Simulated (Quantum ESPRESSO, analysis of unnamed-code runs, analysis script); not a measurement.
**V_O in Li2O (Fm-3m): levels at two cutoffs (Quantum ESPRESSO)**

Aim: the levels and formation energies of V_O in Li2O (Fm-3m), first at a low plane-wave cutoff, which gives cheap structures, then at a higher one. The model is a cell of 81 host atoms with 1 O taken out.

Main program and level: Quantum ESPRESSO 7.5; two cutoffs on one cell.

## (1) Starting point

The cell holds 80 atoms: 54 Li and 26 O. Cell: a = 9.617 Å, b = 9.617 Å, c = 9.617 Å, α = 60.0°, β = 60.0°, γ = 60.0°. It derives from Li2O (space group Fm-3m). Nearest the centre at fractional (0.667, 0.333, 0.667): Li31 at 1.96 Å, Li58 at 1.96 Å, Li71 at 1.96 Å, Li34 at 1.96 Å, Li62 at 1.96 Å, Li44 at 1.96 Å, Li68 at 1.96 Å, Li40 at 1.96 Å.

As a file:

```xyz
80
Lattice="0.0000 6.8004 6.8004 6.8004 0.0000 6.8004 6.8004 6.8004 0.0000" Properties=species:S:1:pos:R:3 pbc="T T T"
Li    3.4002    3.4002    3.4002
Li    1.1334    1.1334    1.1334
O     0.0000    0.0000    0.0000
Li    5.6670    5.6670    3.4002
Li    3.4002    3.4002    1.1334
O     2.2668    2.2668    0.0000
Li    7.9338    7.9338    3.4002
Li    5.6670    5.6670    1.1334
O     4.5336    4.5336    0.0000
Li    5.6670    3.4002    5.6670
Li    3.4002    1.1334    3.4002
O     2.2668    0.0000    2.2668
Li    7.9338    5.6670    5.6670
Li    5.6670    3.4002    3.4002
O     4.5336    2.2668    2.2668
Li   10.2006    7.9338    5.6670
Li    7.9338    5.6670    3.4002
O     6.8004    4.5336    2.2668
Li    7.9338    3.4002    7.9338
Li    5.6670    1.1334    5.6670
O     4.5336    0.0000    4.5336
Li   10.2006    5.6670    7.9338
Li    7.9338    3.4002    5.6670
O     6.8004    2.2668    4.5336
Li   12.4674    7.9338    7.9338
Li   10.2006    5.6670    5.6670
O     9.0672    4.5336    4.5336
Li    3.4002    5.6670    5.6670
Li    1.1334    3.4002    3.4002
O     0.0000    2.2668    2.2668
Li    5.6670    7.9338    5.6670
Li    3.4002    5.6670    3.4002
O     2.2668    4.5336    2.2668
Li    7.9338   10.2006    5.6670
Li    5.6670    7.9338    3.4002
O     4.5336    6.8004    2.2668
Li    5.6670    5.6670    7.9338
Li    3.4002    3.4002    5.6670
O     2.2668    2.2668    4.5336
Li    7.9338    7.9338    7.9338
Li    5.6670    5.6670    5.6670
O     4.5336    4.5336    4.5336
Li   10.2006   10.2006    7.9338
Li    7.9338    7.9338    5.6670
O     6.8004    6.8004    4.5336
Li    7.9338    5.6670   10.2006
Li    5.6670    3.4002    7.9338
O     4.5336    2.2668    6.8004
Li   10.2006    7.9338   10.2006
Li    7.9338    5.6670    7.9338
O     6.8004    4.5336    6.8004
Li   12.4674   10.2006   10.2006
Li   10.2006    7.9338    7.9338
O     9.0672    6.8004    6.8004
Li    3.4002    7.9338    7.9338
Li    1.1334    5.6670    5.6670
O     0.0000    4.5336    4.5336
Li    5.6670   10.2006    7.9338
Li    3.4002    7.9338    5.6670
O     2.2668    6.8004    4.5336
Li    7.9338   12.4674    7.9338
Li    5.6670   10.2006    5.6670
O     4.5336    9.0672    4.5336
Li    5.6670    7.9338   10.2006
Li    3.4002    5.6670    7.9338
O     2.2668    4.5336    6.8004
Li    7.9338   10.2006   10.2006
Li    5.6670    7.9338    7.9338
O     4.5336    6.8004    6.8004
Li   10.2006   12.4674   10.2006
Li    7.9338   10.2006    7.9338
Li    7.9338    7.9338   12.4674
Li    5.6670    5.6670   10.2006
O     4.5336    4.5336    9.0672
Li   10.2006   10.2006   12.4674
Li    7.9338    7.9338   10.2006
O     6.8004    6.8004    9.0672
Li   12.4674   12.4674   12.4674
Li   10.2006   10.2006   10.2006
O     9.0672    9.0672    9.0672
```

The host's dielectric constants go in as inputs: 2.94 for the electrons alone, 7.43 with the ions, from a response run on this crystal (DFPT, PBEsol, ph.x of Quantum ESPRESSO) at that run's own cell.

The relaxed host is scaled by −1.1 % along all axes; the dielectric constants are those of the unstrained host.

The cell's shortest repeat is 9.6 Å.

## (2) The charge states at 27 Ry

Each charge needs its own total energy at its own relaxed structure. The first state starts from small random displacements of the atoms near the defect, and the others from the structure of a charge already relaxed. A uniform background keeps charged cells neutral.

Method: Quantum ESPRESSO plane-wave DFT, PBEsol, GBRV 1.5 PBEsol potentials. One state in full; the table below says how the others differ.

pw.in

```
&CONTROL
  calculation = 'relax'
  prefix = 'pwscf'
  outdir = './tmp'
  pseudo_dir = './pseudo'
  tprnfor = .true.
  disk_io = 'low'
  nstep = 70
  forc_conv_thr = 0.0019
  etot_conv_thr = 0.0001
/
&SYSTEM
  ibrav = 0
  nat = 80
  ntyp = 2
  ecutwfc = 27
  ecutrho = 216
  nbnd = 162
  occupations = 'fixed'
  tot_charge = 2
  nosym = .true.
/
&ELECTRONS
  conv_thr = 8d-08
  electron_maxstep = 100
  mixing_beta = 0.5
/
&IONS
  ion_dynamics = 'bfgs'
/
ATOMIC_SPECIES
Li     6.9400 li_pbesol_v1.4.uspp.F.UPF
O     15.9990 o_pbesol_v1.2.uspp.F.UPF
CELL_PARAMETERS angstrom
   0.0000000000    6.8004237708    6.8004237708
   6.8004237708    0.0000000000    6.8004237708
   6.8004237708    6.8004237708    0.0000000000
ATOMIC_POSITIONS crystal
Li     0.2500000000    0.2500000000    0.2500000000
Li     0.0833333333    0.0833333333    0.0833333333
[... 28 atom lines left out ...]
Li     0.5894301911    0.2487424655    0.5795726995
[... 2 atom lines left out ...]
Li     0.5809810530    0.2559052691    0.9168061205
[... 5 atom lines left out ...]
Li     0.5881509813    0.5809015803    0.5788170138
[... 3 atom lines left out ...]
Li     0.4142086272    0.4123918189    0.7552475123
O      0.3384922145    0.3325197102    0.6674387222
[... 11 atom lines left out ...]
O      0.6685797721    0.0044367266   -0.0054721216
Li     0.9192308490    0.2501765203    0.5866372248
[... 3 atom lines left out ...]
Li     0.7524176569    0.0865356292    0.7438608114
[... 5 atom lines left out ...]
Li     0.7516711652    0.4157911216    0.4212780047
O      0.6658517470    0.3381560619    0.3346539540
[... 1 atom line left out ...]
Li     0.7514687824    0.4208938213    0.7501362397
[... 5 atom lines left out ...]
O      0.6691066923    0.6642868279    0.3379097482
[... 2 atom lines left out ...]
O      0.6665810265    0.6653297323    0.6724401876
K_POINTS crystal
1
0.25 0.25 0.25 1.0
```

pp_potential.in

```
&INPUTPP
  prefix = 'pwscf'
  outdir = './tmp'
  filplot = 'potential.dat'
  plot_num = 11
/
&PLOT
  nfile = 1
  filepp(1) = 'potential.dat'
  iflag = 3
  output_format = 6
  fileout = 'potential.cube'
/
```

Started as:

```
$ OMP_NUM_THREADS=1 mpirun -n 4 pw.x -in pw.in > pw.out
$ OMP_NUM_THREADS=1 mpirun -n 4 pp.x -in pp_potential.in > pp_potential.out
```

Log:

```text
[shortened: banners, details of potentials and solvers, and blank lines are left out]
     one sub-group per band group will be used
     scalapack distributed-memory algorithm (size of sub-group:  2*  2 procs)
     bravais-lattice index     =            0
     lattice parameter (alat)  =      18.1740  a.u.
     unit-cell volume          =    4244.5781 (a.u.)^3
     number of atoms/cell      =           80
     number of atomic types    =            2
     number of electrons       =       316.00
     number of Kohn-Sham states=          162
     kinetic-energy cutoff     =      27.0000  Ry
     charge density cutoff     =     216.0000  Ry
     scf convergence threshold =      8.0E-08
     mixing beta               =       0.5000
     number of iterations used =            8  plain     mixing
     energy convergence thresh.=      1.0E-04
     force convergence thresh. =      1.9E-03
     Exchange-correlation= SLA  PW   PSX  PSC
                           (   1   4  10   8   0   0   0)
[...]
total energy              =   -1620.58784748 Ry
     estimated scf accuracy    <          2.7E-09 Ry
     iteration #  8     ecut=    27.00 Ry     beta= 0.50
[...]
k = 0.1768 0.1768 0.1768 ( 10027 PWs)   bands (ev):
   -39.4033 -39.3847 -39.3786 -39.3722 -39.3614 -39.3547 -39.3498 -39.3344
[...]
highest occupied, lowest unoccupied level (ev):     2.9676    5.5497
!    total energy              =   -1620.58784748 Ry
     estimated scf accuracy    <          2.2E-10 Ry
[...]
convergence has been achieved in   8 iterations
     Forces acting on atoms (cartesian axes, Ry/au):
     atom    1 type  1   force =     0.00022225   -0.00050445    0.00005937
[...]
Total force =     0.006126     Total SCF correction =     0.000016
[...]
bfgs converged in  12 scf cycles and  11 bfgs steps
[...]
End of BFGS Geometry Optimization
     Final energy             =   -1620.5878474769 Ry
[...]
ATOMIC_POSITIONS (crystal)
Li               0.2511282630        0.2487477193        0.2508327019
[...]
JOB DONE.
```

Run time: 5.5 min. Hardware: 4 MPI ranks of Arm Neoverse V2, shared host; peak memory 1 GiB.

The runs, on 4 MPI ranks of Arm Neoverse V2, shared host:

```csv
charge,moment held (μB),k-points,occupations,outcome,force calls,largest force component (eV/Å),time
+2,no spin,"one point at (¼, ¼, ¼)",fixed,converged,12,0.033,5.5 min
0,no spin,"one point at (¼, ¼, ¼)",fixed,converged,12,0.021,4.8 min
+1,1,"one point at (¼, ¼, ¼)",fixed,converged,9,0.025,7.9 min
```

## (3) The charge states at 40 Ry

Each charge needs its own total energy at its own relaxed structure. These runs start from structures relaxed at a lower cutoff in the same cell. A uniform background keeps charged cells neutral.

Method: Quantum ESPRESSO plane-wave DFT, PBEsol, GBRV 1.5 PBEsol potentials. One state in full; the table below says how the others differ.

pw.in

```
&CONTROL
  calculation = 'relax'
  prefix = 'pwscf'
  outdir = './tmp'
  pseudo_dir = './pseudo'
  tprnfor = .true.
  disk_io = 'low'
  nstep = 70
  forc_conv_thr = 0.00097
  etot_conv_thr = 0.0001
/
&SYSTEM
  ibrav = 0
  nat = 80
  ntyp = 2
  ecutwfc = 40
  ecutrho = 324
  nbnd = 162
  occupations = 'fixed'
  tot_charge = 2
  nosym = .true.
/
&ELECTRONS
  conv_thr = 8d-08
  electron_maxstep = 100
  mixing_beta = 0.5
/
&IONS
  ion_dynamics = 'bfgs'
/
ATOMIC_SPECIES
Li     6.9400 li_pbesol_v1.4.uspp.F.UPF
O     15.9990 o_pbesol_v1.2.uspp.F.UPF
CELL_PARAMETERS angstrom
   0.0000000000    6.8004237708    6.8004237708
   6.8004237708    0.0000000000    6.8004237708
   6.8004237708    6.8004237708    0.0000000000
ATOMIC_POSITIONS crystal
Li     0.2511282630    0.2487477193    0.2508327019
Li     0.0846380927    0.0799935562    0.0846415491
[... 28 atom lines left out ...]
Li     0.5707138644    0.2367800383    0.5702690605
[... 2 atom lines left out ...]
Li     0.5705322470    0.2380347984    0.9547682394
[... 5 atom lines left out ...]
Li     0.5710664325    0.6210844039    0.5705436846
[... 3 atom lines left out ...]
Li     0.3782045634    0.4291380535    0.7633824633
O      0.3357681671    0.3329903736    0.6667438395
[... 8 atom lines left out ...]
O      0.3357348614    0.6642590944    0.6667916942
[... 2 atom lines left out ...]
O      0.6670516323    0.0026226536   -0.0025152554
Li     0.9566606853    0.2367292939    0.5704478238
[... 3 atom lines left out ...]
Li     0.7635084960    0.0455141617    0.7621393163
[... 5 atom lines left out ...]
Li     0.7636827178    0.4293382826    0.3785077547
O      0.6670563924    0.3332441694    0.3356081052
[... 1 atom line left out ...]
Li     0.7637998276    0.4302697198    0.7634565293
[... 8 atom lines left out ...]
O      0.6672041699    0.6646268348    0.6668467773
K_POINTS crystal
1
0.25 0.25 0.25 1.0
```

pp_potential.in is that of step 2.

Log:

```text
[shortened: banners, details of potentials and solvers, and blank lines are left out]
[banner, memory and clock lines left out]
     one sub-group per band group will be used
     bravais-lattice index     =            0
     lattice parameter (alat)  =      18.1740  a.u.
     unit-cell volume          =    4244.5781 (a.u.)^3
     number of atoms/cell      =           80
     number of atomic types    =            2
     number of electrons       =       316.00
     number of Kohn-Sham states=          162
     kinetic-energy cutoff     =      40.0000  Ry
     charge density cutoff     =     324.0000  Ry
     scf convergence threshold =      8.0E-08
     mixing beta               =       0.5000
     number of iterations used =            8  plain     mixing
     energy convergence thresh.=      1.0E-04
     force convergence thresh. =      9.7E-04
     Exchange-correlation= SLA  PW   PSX  PSC
                           (   1   4  10   8   0   0   0)
     nstep                     =           70
[...]
iteration #  2     ecut=    40.00 Ry     beta= 0.50
     total energy              =   -1621.48019650 Ry
     estimated scf accuracy    <       0.00000015 Ry
     iteration #  3     ecut=    40.00 Ry     beta= 0.50
[...]
k = 0.1768 0.1768 0.1768 ( 18141 PWs)   bands (ev):
   -39.3991 -39.3787 -39.3730 -39.3676 -39.3548 -39.3485 -39.3444 -39.3267
[...]
highest occupied, lowest unoccupied level (ev):     2.9424    5.5493
!    total energy              =   -1621.48019655 Ry
     estimated scf accuracy    <       0.00000001 Ry
[...]
convergence has been achieved in   3 iterations
     Forces acting on atoms (cartesian axes, Ry/au):
     atom    1 type  1   force =     0.00018673   -0.00040953    0.00005506
[...]
Total force =     0.004746     Total SCF correction =     0.000174
[...]
bfgs converged in   2 scf cycles and   1 bfgs steps
[...]
End of BFGS Geometry Optimization
     Final energy             =   -1621.4801965492 Ry
[...]
ATOMIC_POSITIONS (crystal)
Li               0.2511021700        0.2487772374        0.2508192626
```

Elapsed: 93 s, on 4 MPI ranks; peak memory 1.5 GiB; 6.2 min of CPU time.

The runs, on 4 MPI ranks of Arm Neoverse V2, shared host:

```csv
charge,moment held (μB),k-points,occupations,outcome,force calls,largest force component (eV/Å),time
+2,no spin,"one point at (¼, ¼, ¼)",fixed,converged,2,0.022,93 s
0,no spin,"one point at (¼, ¼, ¼)",fixed,converged,2,0.023,93 s
+1,1,"one point at (¼, ¼, ¼)",fixed,converged,2,0.021,3.7 min
```

## (4) Corrections

A charged cell interacts with its periodic copies and the background. The energy of a point charge, screened by the host's static dielectric constant, removes the leading part. The potential at far atoms (Gaussian weight of 0.7 Å), less the host's and less the model's, gives a shift, which enters times the charge. Each cutoff has its own host run, band edges and elemental references.

The cutoff of 27 Ry, by state, in eV:

```
charge  moment (μB)  energy over the host, electrons at the valence top  point-charge term  shift at far sites  its spread  correction
    +2            0                                             438.286              1.307              -0.202       0.069       0.904
     0            0                                             442.769              0.000              -0.147       0.022       0.000
    +1            1                                             440.124              0.327              -0.152       0.037       0.175
```

The cutoff of 40 Ry, by state, in eV:

| charge | moment (μB) | energy over the host, electrons at the valence top | point-charge term | shift at far sites | its spread | correction |
| --- | --- | --- | --- | --- | --- | --- |
| +2 | 0 | 438.560 | 1.307 | -0.202 | 0.070 | 0.904 |
| 0 | 0 | 443.149 | 0.000 | -0.147 | 0.022 | 0.000 |
| +1 | 1 | 440.453 | 0.327 | -0.154 | 0.038 | 0.173 |

## (5) Side by side

Gap and levels in eV, each from its own valence top; in brackets without the correction:

| cutoff | gap | (+2/+1) | (+1/0) |
| --- | --- | --- | --- |
| 27 Ry | 4.904 | 1.109 (1.838) | 2.470 (2.645) |
| 40 Ry | 4.949 | 1.161 (1.892) | 2.523 (2.696) |

Formation energies in eV, Fermi level at the valence top, the exchanged atoms taken from or given to their elements:

| charge | 27 Ry | 40 Ry | difference |
| --- | --- | --- | --- |
| +2 | 3.133 | 3.015 | -0.118 |
| +1 | 4.241 | 4.176 | -0.065 |
| 0 | 6.712 | 6.699 | -0.013 |

## (6) Outcome

| Quantity | Value |
| --- | --- |
| difference in the gap | 0.045 eV |
| largest difference in a level | 0.053 eV |
| largest difference in a formation energy | 0.118 eV |

**Reading.** The corrected levels differ by at most 0.053 eV, at (+1/0), the gaps by 0.045 eV and the formation energies by 0.118 eV. The cutoff of 27 Ry gives (+2/+1) at 1.11 and (+1/0) at 2.47 eV above the valence top, in a gap of 4.90 eV (charges 0 to +2 were run). The cutoff of 40 Ry gives (+2/+1) at 1.16 and (+1/0) at 2.52 eV above the valence top, in a gap of 4.95 eV (charges 0 to +2 were run). From the first structures the second relaxations gained under 0.001 eV. The remarks that follow take the numbers of the cutoff of 40 Ry. The cell is strained by -1.05 % along each axis, and the dielectric constants are those of the unstrained crystal. The potential shift scatters over the far sites; times the charge that is up to 0.14 eV, a measure of how far the corrections hold. Under Li-rich conditions the lowest formation energy of the charges run is negative for Fermi levels from 0.00 to 1.46 eV. The elemental reference is the O2 molecule, taken at 0 K, with no correction of the binding and no zero-point energy. Core time for the states listed: 73 min with the cutoff of 27 Ry, the first from displaced ideal sites and the others chained to it, 27 min with the cutoff of 40 Ry from relaxed ones, on shared hosts. Two cutoffs alone don't show that the higher one is converged. What this leaves open: one k-point off the zone centre stands for the whole zone; PBEsol makes the gap too small and tends to spread out bound carriers.

[Logs are printed without paths, hosts, clocks, repeated set-up lines and the standing remarks that a program may print on its own settings, such as how far it seeks lower states.]

[Hosts, paths, dates, database ids (printed as entryN), source tags and the programs' standing remarks are cut or masked in the printed files.]

[Where a table of states has a column of steps, it counts the stored structures, which are thinned; the runs took as many ionic steps or more.]

[For some hosts the program warned that the k-mesh of the response run may be too coarse for force constants and the static dielectric constant; such warnings are not shown here.]
